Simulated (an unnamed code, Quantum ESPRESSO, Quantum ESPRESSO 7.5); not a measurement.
# Tuning the work function of Rh(100)

Wanted: work-function changes of Rh(100) along a row of adsorbates.

Main program and level: Quantum ESPRESSO 7.5; plane-wave DFT, PBEsol, GBRV ultrasoft pseudopotentials (geometry by the unnamed code with PAW datasets; geometry under PBE).

The experiments to compare with:

“Anisotropic work function of elemental crystals” (2019, arxiv:1902.07811) quotes from earlier work for Rh (clean (100) face): work function (clean (100) face) 5.3 eV.

## 1. Set-up

The cell holds 5 atoms: 5 Rh. Cell: a = 2.687 Å, b = 2.687 Å, c = 23.600 Å, α = 90.0°, β = 90.0°, γ = 90.0°. It derives from Rh. Vacuum lies along c.

This is the clean slab. Each overlayer is one atom a surface cell, set on the hollow site and held there by symmetry.

## 2. Geometry from the unnamed code, clean face

A relaxation in the unnamed code fixes the structure of this slab for the runs on it.

Input file input.yaml:

```yaml
crystal:
  lattice:
    - [2.6870057685, 0.0, 0.0]
    - [0.0, 2.6870057685, 0.0]
    - [0.0, 0.0, 23.6]
  atoms:
    - { symbol: Rh, position: [0.0, 0.0, 0.3389830508] }
    - { symbol: Rh, position: [0.5, 0.5, 0.4194915254] }
    - { symbol: Rh, position: [0.0, 0.0, 0.5] }
    - { symbol: Rh, position: [0.5, 0.5, 0.5805084746] }
    - { symbol: Rh, position: [0.0, 0.0, 0.6610169492] }
kpoints:
  mp_grid: { grid: [10, 10, 1] }
hamiltonian:
  xc: pbe
scf:
  occupations: { method: fermi_dirac, width: 0.1 }
  convergence: { dr2_threshold: 1.0e-08 }
efield:
  axis: 3
  dipole_correction: true
  ramp_position: 0.97
  ramp_width: 0.04
relax:
  f_tol: 0.01
  constraints: [{ sites: [0, 1, 2] }]
output:
  write_potential: true
  write_density: true
  volumetric_format: npy
```

Started as:

```bash
$ dft run input.yaml --threads 4 --pin off --max-ram 8192MiB --backend cpu --events-out ev --progress --plain --runs-dir out
```

Numbers of over 12 decimals in the logs are rounded to 6 here.

The program printed:

```text
Engine: dft, aarch64-unknown-linux-gnu
Pseudopotentials: kind: paw
Pseudopotential: Rh, paw, valence charge 17, recommended cutoff 420 eV (normal), Rh.paw
Functional definition: PBE
  parameter kappa = 0.804
  parameter beta = 0.066725
  exchange = pbe_x(kappa = kappa, mu = beta*pi^2/3)
  correlation = pbe_c(beta = beta)
Crystal: 5 atoms, lattice volume = 170.392 Å³
Basis set: ecut = 420 eV, 3363 PW (Γ), exchange–correlation on 36×36×320 points (8 copies of the dense FFT grid, shifted against one another)
Bands: 51, of which v1, the nominal top of the filled ones, is band 43 counted from 1 (42 counted from 0)
Symmetry: 8 space group operations
k-points: 21 of 100
Non-local potential: Rh, projectors of the file, l = 0: 3, l = 1: 2, l = 2: 2, l = 3: 1
PAW form: soft (Blöchl's): semilocal exchange-correlation on the pseudo side does not see the compensation charge
PAW one-centre angular grid: Rh, 590 points (default); XC on 64 Gauss nodes
Initial density: superposition of atomic densities (neutral atoms: chi_scale 0, normalization atom), corrected by the library's trained network
Initial wavefunctions: pseudopotential atomic-orbital guess
Functional: x = pbe(κ = 0.804, μ = 0.219515), c = pbe(β = 0.066725)
SCF iter   1: F=—  HF=-32012.393595 eV  |F-HF|=—  |Δ(HF+E_count)|=         —  Δρ=5.28e-3  dr2=1.58e-1  ethr=1.77e-3  p=-0.000 e·Å  D=-5.82e-6 V/Å  ΔV_dip=0.00 eV  dr2_dipole=3.10e-6  V_vac-E_F(+/−)=4.75/4.75 eV  ⟨swp⟩=9.1  Hψ=5046  notcnv=0  defer=5
efield: sawtooth ramp at fractional position 0.9700 (set: `efield.ramp_position`, or a place that a band, a saddle search or an elastic batch's reference lends), width 0.0400; the density the first Hamiltonian is built on has a dipole p = -0.000 e·Å; the dipole correction subtracts the counter field D = -5.82e-6 V/Å, which shifts the + side's vacuum level by +0.00 eV against the − side's; the planar-averaged density in the ramp window peaks in size at 2.0e-5 e/Å³
preconditioner: auto → LDOS  [metal: Δε(μ)=0.017 eV  Ē_g=5.335 eV  σ=0.100 eV  W_gap=0.04  n_scr=38 (ndim 8)  ℏωp=19.1 eV  f_vac=0.538  D(μ)=7.52/eV (n_scr^D=64)  β→1.0]
SCF iter   2: F=—  HF=-32012.391638 eV  |F-HF|=—  |Δ(HF+E_count)|=   1.96e-3  Δρ=3.71e-3  dr2=2.60e-2  ethr=1.86e-4  p=-0.000 e·Å  D=-2.89e-5 V/Å  ΔV_dip=0.00 eV  dr2_dipole=6.39e-6  V_vac-E_F(+/−)=5.09/5.09 eV  ⟨swp⟩=2.1  Hψ=1677  notcnv=0  defer=9
SCF iter   3: F=—  HF=-32012.387529 eV  |F-HF|=—  |Δ(HF+E_count)|=   4.11e-3  Δρ=9.62e-4  dr2=3.61e-3  ethr=3.06e-5  p=-0.000 e·Å  D=-1.54e-6 V/Å  ΔV_dip=0.00 eV  dr2_dipole=1.78e-7  V_vac-E_F(+/−)=5.01/5.01 eV  ⟨swp⟩=2.3  Hψ=1847  notcnv=0  defer=9
SCF iter   4: F=—  HF=-32012.386976 eV  |F-HF|=—  |Δ(HF+E_count)|=   5.53e-4  Δρ=2.55e-4  dr2=1.23e-4  ethr=4.24e-6  p=-0.000 e·Å  D=-2.83e-6 V/Å  ΔV_dip=0.00 eV  dr2_dipole=1.75e-9  V_vac-E_F(+/−)=5.04/5.04 eV  ⟨swp⟩=2.2  Hψ=1541  notcnv=0  defer=9
SCF iter   5: F=—  HF=-32012.386978 eV  |F-HF|=—  |Δ(HF+E_count)|=   1.82e-6  Δρ=6.59e-5  dr2=2.28e-5  ethr=1.45e-7  p=-0.000 e·Å  D=-4.44e-6 V/Å  ΔV_dip=0.00 eV  dr2_dipole=3.50e-8  V_vac-E_F(+/−)=5.05/5.05 eV  ⟨swp⟩=2.3  Hψ=1721  notcnv=0  defer=9
SCF iter   6: F=—  HF=-32012.386688 eV  |F-HF|=—  |Δ(HF+E_count)|=   2.90e-4  Δρ=2.92e-5  dr2=2.37e-6  ethr=2.69e-8  p=-0.000 e·Å  D=-4.09e-6 V/Å  ΔV_dip=0.00 eV  dr2_dipole=2.55e-8  V_vac-E_F(+/−)=5.06/5.06 eV  ⟨swp⟩=2.0  Hψ=1521  notcnv=0  defer=9
SCF iter   7: F=—  HF=-32012.386677 eV  |F-HF|=—  |Δ(HF+E_count)|=   1.02e-5  Δρ=1.17e-5  dr2=2.43e-7  ethr=2.79e-9  p=-0.000 e·Å  D=-3.23e-6 V/Å  ΔV_dip=0.00 eV  dr2_dipole=4.44e-9  V_vac-E_F(+/−)=5.06/5.06 eV  ⟨swp⟩=2.4  Hψ=1768  notcnv=0  defer=9
SCF iter   8: F=—  HF=-32012.386678 eV  |F-HF|=—  |Δ(HF+E_count)|=   6.88e-7  Δρ=4.28e-6  dr2=3.02e-8  ethr=2.86e-10  p=-0.000 e·Å  D=-2.64e-6 V/Å  ΔV_dip=0.00 eV  dr2_dipole=4.88e-10  V_vac-E_F(+/−)=5.06/5.06 eV  ⟨swp⟩=2.5  Hψ=1681  notcnv=0  defer=9
SCF iter   9: F=-32012.386678 eV  HF=-32012.386678 eV  |F-HF|=1.06e-8  |Δ(HF+E_count)|=   6.23e-8  Δρ=1.30e-6  dr2=2.51e-9  ethr=1.18e-11  p=-0.000 e·Å  D=-2.38e-6 V/Å  ΔV_dip=0.00 eV  dr2_dipole=3.62e-12  V_vac-E_F(+/−)=5.06/5.06 eV  ⟨swp⟩=10.1  Hψ=7872  notcnv=0
SCF 1 converged in 9 iterations: F = -32012.386678 eV  dr2 = 2.51e-9
  greatest PAW one-centre occupation: 1.000 electrons in one spin orbital (limit 2), on the Rh atom at site 2 (counted from 0), in its partial waves of l = 0
relax step   1: F+E_penalty+E_count = -32012.38667826 eV  Δ(F+E_penalty+E_count) = +0.000e0 eV  max|allowed force component| = 6.414e-1 eV/Å  Δτ_max = 0.0000 Å  (9 SCF iters, accepted)
Initial density: handed on by an earlier stage of this run
Initial wavefunctions: those handed on with the density
iter 1 solved again at ethr=2.52e-5 eV; its pass at ethr=3.10e-3 eV (dr2=2.14e-2 eV) is discarded
SCF iter   1: F=—  HF=-32012.404648 eV  |F-HF|=—  |Δ(HF+E_count)|=         —  Δρ=4.43e-3  dr2=1.90e-2  ethr=2.52e-5  p=-0.000 e·Å  D=-4.59e-6 V/Å  ΔV_dip=0.00 eV  dr2_dipole=1.24e-3  V_vac-E_F(+/−)=5.06/5.06 eV  ⟨swp⟩=2.1  Hψ=3759  notcnv=0  defer=9
efield: sawtooth ramp at fractional position 0.9700 (set: `efield.ramp_position`, or a place that a band, a saddle search or an elastic batch's reference lends), width 0.0400; the density the first Hamiltonian is built on has a dipole p = -0.000 e·Å; the dipole correction subtracts the counter field D = -4.59e-6 V/Å, which shifts the + side's vacuum level by +0.00 eV against the − side's; the planar-averaged density in the ramp window peaks in size at 1.1e-5 e/Å³
preconditioner: auto → LDOS  [metal: Δε(μ)=0.007 eV  Ē_g=5.357 eV  σ=0.100 eV  W_gap=0.02  n_scr=38 (ndim 8)  ℏωp=19.1 eV  f_vac=0.538  D(μ)=7.41/eV (n_scr^D=64)  β→1.0]
SCF iter   2: F=—  HF=-32012.404031 eV  |F-HF|=—  |Δ(HF+E_count)|=   6.17e-4  Δρ=1.53e-3  dr2=6.73e-3  ethr=2.24e-5  p=-0.000 e·Å  D=-3.51e-4 V/Å  ΔV_dip=0.01 eV  dr2_dipole=2.12e-3  V_vac-E_F(+/−)=5.06/5.06 eV  ⟨swp⟩=2.0  Hψ=1796  notcnv=0  defer=9
SCF iter   3: F=—  HF=-32012.403264 eV  |F-HF|=—  |Δ(HF+E_count)|=   7.67e-4  Δρ=5.37e-4  dr2=6.05e-4  ethr=7.91e-6  p=-0.001 e·Å  D=-1.13e-3 V/Å  ΔV_dip=0.03 eV  dr2_dipole=1.71e-5  V_vac-E_F(+/−)=5.08/5.06 eV  ⟨swp⟩=2.0  Hψ=1528  notcnv=0  defer=9
SCF iter   4: F=—  HF=-32012.403175 eV  |F-HF|=—  |Δ(HF+E_count)|=   8.87e-5  Δρ=2.15e-4  dr2=1.92e-4  ethr=7.11e-7  p=-0.001 e·Å  D=-1.09e-3 V/Å  ΔV_dip=0.03 eV  dr2_dipole=1.70e-5  V_vac-E_F(+/−)=5.08/5.05 eV  ⟨swp⟩=2.9  Hψ=2152  notcnv=0  defer=9
SCF iter   5: F=—  HF=-32012.403147 eV  |F-HF|=—  |Δ(HF+E_count)|=   2.83e-5  Δρ=9.82e-5  dr2=3.97e-5  ethr=2.26e-7  p=-0.001 e·Å  D=-1.20e-3 V/Å  ΔV_dip=0.03 eV  dr2_dipole=6.08e-6  V_vac-E_F(+/−)=5.08/5.05 eV  ⟨swp⟩=2.0  Hψ=1378  notcnv=0  defer=9
SCF iter   6: F=—  HF=-32012.402849 eV  |F-HF|=—  |Δ(HF+E_count)|=   2.98e-4  Δρ=2.29e-5  dr2=1.39e-6  ethr=4.67e-8  p=-0.001 e·Å  D=-1.30e-3 V/Å  ΔV_dip=0.03 eV  dr2_dipole=1.01e-8  V_vac-E_F(+/−)=5.08/5.05 eV  ⟨swp⟩=2.2  Hψ=1568  notcnv=0  defer=9
SCF iter   7: F=—  HF=-32012.402850 eV  |F-HF|=—  |Δ(HF+E_count)|=   1.29e-6  Δρ=8.51e-6  dr2=2.36e-7  ethr=1.64e-9  p=-0.001 e·Å  D=-1.31e-3 V/Å  ΔV_dip=0.03 eV  dr2_dipole=9.89e-9  V_vac-E_F(+/−)=5.09/5.05 eV  ⟨swp⟩=2.1  Hψ=1677  notcnv=0  defer=9
SCF iter   8: F=—  HF=-32012.402850 eV  |F-HF|=—  |Δ(HF+E_count)|=   1.35e-7  Δρ=5.52e-6  dr2=6.09e-8  ethr=2.77e-10  p=-0.001 e·Å  D=-1.33e-3 V/Å  ΔV_dip=0.03 eV  dr2_dipole=1.29e-9  V_vac-E_F(+/−)=5.09/5.05 eV  ⟨swp⟩=2.9  Hψ=1930  notcnv=0  defer=9
SCF iter   9: F=-32012.402850 eV  HF=-32012.402850 eV  |F-HF|=2.97e-9  |Δ(HF+E_count)|=   1.90e-9  Δρ=1.94e-6  dr2=6.77e-9  ethr=1.18e-11  p=-0.001 e·Å  D=-1.33e-3 V/Å  ΔV_dip=0.03 eV  dr2_dipole=3.08e-11  V_vac-E_F(+/−)=5.09/5.05 eV  ⟨swp⟩=8.4  Hψ=8192  notcnv=0
SCF 2 converged in 9 iterations: F = -32012.402850 eV  dr2 = 6.77e-9
  greatest PAW one-centre occupation: 1.000 electrons in one spin orbital (limit 2), on the Rh atom at site 3 (counted from 0), in its partial waves of l = 0
relax step   2: F+E_penalty+E_count = -32012.40285019 eV  Δ(F+E_penalty+E_count) = -1.617e-2 eV  max|allowed force component| = 1.174e-1 eV/Å  Δτ_max = 0.0632 Å  (9 SCF iters, accepted)
SCF iter   1: F=—  HF=-32012.403764 eV  |F-HF|=—  |Δ(HF+E_count)|=         —  Δρ=7.47e-4  dr2=5.35e-4  ethr=6.27e-6  p=-0.001 e·Å  D=-1.33e-3 V/Å  ΔV_dip=0.03 eV  dr2_dipole=4.97e-7  V_vac-E_F(+/−)=5.09/5.05 eV  ⟨swp⟩=2.8  Hψ=2146  notcnv=0  defer=9
efield: sawtooth ramp at fractional position 0.9700 (set: `efield.ramp_position`, or a place that a band, a saddle search or an elastic batch's reference lends), width 0.0400; the density the first Hamiltonian is built on has a dipole p = -0.001 e·Å; the dipole correction subtracts the counter field D = -1.33e-3 V/Å, which shifts the + side's vacuum level by +0.03 eV against the − side's; the planar-averaged density in the ramp window peaks in size at 1.4e-5 e/Å³
preconditioner: auto → LDOS  [metal: Δε(μ)=0.007 eV  Ē_g=5.364 eV  σ=0.100 eV  W_gap=0.02  n_scr=38 (ndim 8)  ℏωp=19.1 eV  f_vac=0.538  D(μ)=7.47/eV (n_scr^D=64)  β→1.0]
SCF iter   2: F=—  HF=-32012.403737 eV  |F-HF|=—  |Δ(HF+E_count)|=   2.66e-5  Δρ=2.78e-4  dr2=2.38e-4  ethr=6.29e-7  p=-0.001 e·Å  D=-1.26e-3 V/Å  ΔV_dip=0.03 eV  dr2_dipole=7.95e-5  V_vac-E_F(+/−)=5.08/5.06 eV  ⟨swp⟩=2.0  Hψ=1983  notcnv=0  defer=9
SCF iter   3: F=—  HF=-32012.403715 eV  |F-HF|=—  |Δ(HF+E_count)|=   2.23e-5  Δρ=9.27e-5  dr2=1.92e-5  ethr=2.79e-7  p=-0.001 e·Å  D=-1.12e-3 V/Å  ΔV_dip=0.03 eV  dr2_dipole=7.39e-7  V_vac-E_F(+/−)=5.08/5.05 eV  ⟨swp⟩=2.0  Hψ=1526  notcnv=0  defer=9
SCF iter   4: F=—  HF=-32012.403412 eV  |F-HF|=—  |Δ(HF+E_count)|=   3.03e-4  Δρ=4.26e-5  dr2=7.05e-6  ethr=2.26e-8  p=-0.001 e·Å  D=-1.13e-3 V/Å  ΔV_dip=0.03 eV  dr2_dipole=4.49e-7  V_vac-E_F(+/−)=5.08/5.06 eV  ⟨swp⟩=3.0  Hψ=2123  notcnv=0  defer=9
SCF iter   5: F=—  HF=-32012.403410 eV  |F-HF|=—  |Δ(HF+E_count)|=   2.00e-6  Δρ=1.85e-5  dr2=1.43e-6  ethr=8.30e-9  p=-0.001 e·Å  D=-1.12e-3 V/Å  ΔV_dip=0.03 eV  dr2_dipole=1.76e-7  V_vac-E_F(+/−)=5.08/5.06 eV  ⟨swp⟩=2.0  Hψ=1376  notcnv=0  defer=9
SCF iter   6: F=—  HF=-32012.403410 eV  |F-HF|=—  |Δ(HF+E_count)|=   4.23e-8  Δρ=3.97e-6  dr2=5.18e-8  ethr=1.68e-9  p=-0.001 e·Å  D=-1.10e-3 V/Å  ΔV_dip=0.03 eV  dr2_dipole=1.24e-10  V_vac-E_F(+/−)=5.08/5.06 eV  ⟨swp⟩=2.0  Hψ=1610  notcnv=0  defer=9
SCF iter   7: F=-32012.403410 eV  HF=-32012.403410 eV  |F-HF|=3.65e-9  |Δ(HF+E_count)|=   1.12e-8  Δρ=1.51e-6  dr2=8.93e-9  ethr=1.18e-11  p=-0.001 e·Å  D=-1.10e-3 V/Å  ΔV_dip=0.03 eV  dr2_dipole=5.24e-10  V_vac-E_F(+/−)=5.08/5.06 eV  ⟨swp⟩=10.6  Hψ=8238  notcnv=0
SCF 3 converged in 7 iterations: F = -32012.403410 eV  dr2 = 8.93e-9
relax step   3: F+E_penalty+E_count = -32012.40341024 eV  Δ(F+E_penalty+E_count) = -5.600e-4 eV  max|allowed force component| = 1.569e-3 eV/Å  Δτ_max = 0.0105 Å  (7 SCF iters, accepted)
NSCF: frozen V_eff on 21 k-points
the band table was solved once a step of the walk had ended and its energy, with any forces and stress, was formed, with the checks that follow a solve (5287 applications of the Hamiltonian). They found nothing against the state; the energy, forces and stress were not computed again (output.eigenvalues in the input reference)
WARN: The input density's exchange-correlation potential varies sharply where the density is thin. Do not read a vacuum level from v_tot or v_xc, or from such a field of the output density. On a cell that repeats whose density bears no net charge and no dipole along the vacuum's axis use v_es (v_loc + v_h of the components); under efield.dipole_correction with no amplitude use v_es + v_field, which holds any external [...]
SCF converged after 7 iterations
Free energy (F): -32012.403410 eV
Harris-Foulkes:  -32012.403410 eV  (|F-HF|=3.65e-9)
Internal energy: -32012.147596 eV  (E = F + TS)
E sigma→0 (E₀):  -32012.275503 eV
Entropy (-TS):   -0.255814 eV (-51.163 meV/atom)
Fermi energy:    6.017993 eV
Dipole field:    D = -0.001134 V/Å  (p = -0.001068 e·Å, saw-weighted, corrected)
Work function:   Φ+ = 5.0816 eV   Φ− = 5.0548 eV
Levels:          The Fermi level and band energies are counted from a zero that moves with the ramp; work functions are not
--- Per-component energies (eV) ---
  E_band       = -1793.277204
  E_kinetic    = 2862.886433
  E_local      = -136618.429164  (includes V_loc(G=0)·N_el)
  E_nonlocal   = 1777.425849
  E_hartree    = 66465.300259
  E_xc         = -1105.853876
  E_vxc        = -1387.751883  (∫ρ·V_xc dr)
  E_paw        = -17936.167562  (= ΣΔE_a)
  E_vpaw       = -1358.017516  (= ΣTr[D̂ρ^β])
  E_aug_tail   = 0.004284  (compensation charges beyond the density's cutoff)
  E_efield     = 0.000001  (sawtooth field / dipole correction)
  E_vefield    = 0.023787  (∫n·V_field dr)
  E_ewald      = 52542.686180
  E_smearing   = -0.255814  (= −TS)
  E_closure    = 0.000000  (closes the sum)
  Σ components = -32012.403410   (vs F -32012.403410, Δ=0.00e0)
--- Forces (eV/Å), atoms counted from 1 ---
  atom   1  Rh     0.00000000     0.00000000     0.31699790
  atom   2  Rh    -0.00000000     0.00000000    -0.56688364
  atom   3  Rh     0.00000000     0.00000000     0.24813098
  atom   4  Rh     0.00000000     0.00000000     0.00021412
  atom   5  Rh     0.00000000     0.00000000     0.00156934
  max |Σ_I F_I| component: 2.87e-5 eV/Å
--- Band table (eV; the first three rows and the last of 21) ---
  k-point 0: bands = [... 39 lower, 5.2083, 5.4897, 5.5284, 6.0629, 6.1728, 6.1728, 6.5328, 6.6393, ... 4 higher]
  k-point 1: bands = [... 39 lower, 5.1085, 5.5880, 5.6060, 5.6851, 5.8173, 6.3387, 6.3811, 6.4412, ... 4 higher]
  k-point 2: bands = [... 39 lower, 5.0902, 5.1225, 5.2803, 5.5094, 5.6919, 6.0420, 6.2596, 6.6797, ... 4 higher]
  k-point 20: bands = [... 39 lower, 6.4220, 7.0095, 7.0215, 7.0454, 7.4957, 7.5590, 10.3409, 10.3409, ... 4 higher]
--- Relaxed structure (3 steps of the walk, 3 accepted, 0 SCFs on fresh bases) ---
  F+E_penalty+E_count = -32012.40341024 eV   max|allowed force component| = 1.569e-3 eV/Å
  atoms:
    - { symbol: Rh, position: [0.0, 0.0, 0.3389830508] }
    - { symbol: Rh, position: [0.5, 0.5, 0.4194915254] }
    - { symbol: Rh, position: [0.0, 0.0, 0.5] }
    - { symbol: Rh, position: [0.5, 0.5, 0.582745] }
    - { symbol: Rh, position: [0, 0.0, 0.661076] }
```

Wall time 16 s (4 threads of Arm Neoverse V1, shared host); peak memory 0.53 GiB.

Relaxation path:

| step | energy less that of the first step (eV) | largest force component (eV/Å) |
| --- | --- | --- |
| 1 | 0.0000 | 0.6414 |
| 2 | -0.0162 | 0.1174 |
| 3 | -0.0167 | 0.0016 |

The atoms that moved most (Å):

| atom | dx | dy | dz | length |
| --- | --- | --- | --- | --- |
| Rh4 | 0.000 | 0.000 | 0.053 | 0.053 |

The relaxed structure:

```cif
data_structure
_symmetry_space_group_name_H-M 'P 1'
_symmetry_Int_Tables_number 1
_cell_length_a 2.6870
_cell_length_b 2.6870
_cell_length_c 23.6000
_cell_angle_alpha 90.000
_cell_angle_beta 90.000
_cell_angle_gamma 90.000
_cell_volume 170.39
loop_
_atom_site_label
_atom_site_type_symbol
_atom_site_fract_x
_atom_site_fract_y
_atom_site_fract_z
_atom_site_occupancy
Rh1 Rh 0.00000 0.00000 0.33898 1
Rh2 Rh 0.50000 0.50000 0.41949 1
Rh3 Rh 0.00000 0.00000 0.50000 1
Rh4 Rh 0.50000 0.50000 0.58275 1
Rh5 Rh 0.00000 0.00000 0.66108 1
```

The relaxation lowers the energy by 3 meV an atom. Held were the atoms numbered 1, 2 and 3; the forces quoted are those on the free ones.

This step gave:

- free energy: -32012.4034 eV
- energy at zero smearing: -32012.2755 eV
- smearing term TS: 0.2558 eV
- Fermi energy: 6.018 eV
- symmetry operations: 8
- work function of the upper face: 5.082 eV
- work function of the lower face: 5.055 eV
- dipole along the normal: -0.001068 e·Å

(Part 1 of 9 ends here.)

[Logs are printed without paths, hosts, clocks, repeated set-up lines and the standing remarks that a program may print on its own settings, such as how far it seeks lower states.]

[Hosts, paths, dates, database ids (printed as entryN), source tags and the programs' standing remarks are cut or masked in the printed files.]

[Maps of the electrostatic potential energy from the unnamed code leave out the sawtooth potential of an applied field or a dipole correction, so their vacuum need not be flat; planar profiles and work functions include it.]
